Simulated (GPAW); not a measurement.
Consider MgSe (F-43m).

```xyz
2
Lattice="0.0000 2.9689 2.9689 2.9689 0.0000 2.9689 2.9689 2.9689 0.0000" Properties=species:S:1:pos:R:3 pbc="T T T"
Se    4.4534    4.4534    4.4534
Mg    0.0000    0.0000    0.0000
```

Absorber: atom 1, with 4 Mg at 2.57 Å (tetrahedral, site symmetry -43m). Method: GPAW, LDA, full core hole (charged cell), 8-atom cell with 5.9 Å between holes, 3×3×3 k points, dipole transitions, Gaussian full width 2.33 eV up to 4 eV, rising linearly to 3.5 eV at 25 eV.

Q: Predict the near-edge structure at the Se K edge.

Main maxima up to 30 eV above the zero (height): 5.6 eV (1.65), 14.0 eV (1.16), 17.8 eV (1.15) and 22.6 eV (1.09). A K edge sees empty p states on the absorber. 

The Se K spectrum (energy from the lowest empty level; intensity scaled to a mean of 1 over the first 20 eV):

```tsv
E (eV)	intensity
-2.0	0.00
-1.5	0.00
-1.0	0.01
-0.5	0.02
0.0	0.06
0.5	0.15
1.0	0.27
1.5	0.45
2.0	0.66
2.5	0.88
3.0	1.08
3.5	1.26
4.0	1.39
4.5	1.50
5.0	1.60
5.5	1.65
6.0	1.60
6.5	1.42
7.0	1.18
7.5	0.98
8.0	0.84
8.5	0.77
9.0	0.73
9.5	0.72
10.0	0.73
10.5	0.76
11.0	0.79
11.5	0.85
12.0	0.92
12.5	1.01
13.0	1.09
13.5	1.14
14.0	1.16
14.5	1.13
15.0	1.08
15.5	1.02
16.0	1.00
16.5	1.03
17.0	1.09
17.5	1.13
18.0	1.15
18.5	1.10
19.0	1.03
19.5	0.95
20.0	0.89
20.5	0.88
21.0	0.92
21.5	0.99
22.0	1.05
22.5	1.09
23.0	1.08
23.5	1.02
24.0	0.94
24.5	0.86
25.0	0.78
25.5	0.72
26.0	0.67
26.5	0.65
27.0	0.63
27.5	0.63
28.0	0.64
28.5	0.65
29.0	0.66
29.5	0.67
30.0	0.67
30.5	0.67
31.0	0.68
31.5	0.68
32.0	0.70
```

The script folds with a Gaussian, whereas the core hole's own line is a Lorentzian, so the onset is too steep and the first peak too high. The holes are only 5.9 Å apart, so the shape is probably not converged with cell size; no larger cell was run here. The mesh is coarse (0.35 Å⁻¹ between points), so small maxima may be mesh ripples. The structure is a computed Materials Project entry and may be a hypothetical form.

What the underlying runs cost (GPAW, LDA, MgSe, cutoff 430 eV), all on 4 MPI ranks of Intel Xeon 6975P-C (Granite Rapids), shared host:

| run | atoms | k-mesh | spectrum's k-mesh | empty bands | core hole | wall time |
| --- | --- | --- | --- | --- | --- | --- |
| SCF | 2 | 7×7×7 | – | – | – | 3.8 s |
| core-level spectrum | 8 | 3×3×3 | 3×3×3 | 127 | FCH | 20 s |

[Banner, clock and machine lines of the logs are left out without a mark of their own.]

[Logs are printed without paths, hosts, clocks, repeated set-up lines and the standing remarks that a program may print on its own settings, such as how far it seeks lower states.]

[Hosts, paths, dates, database ids (printed as entryN), source tags and the programs' standing remarks are cut or masked in the printed files.]

[Lists of maxima count a maximum above −3 eV only where it reaches 4 % of the highest in the window and stands out from its surroundings by 2 % of it (1.5 % where it reaches 55 %); shoulders and weaker maxima are passed over, and of the rest the first, up to two pre-edge ones and the few strongest are named.]
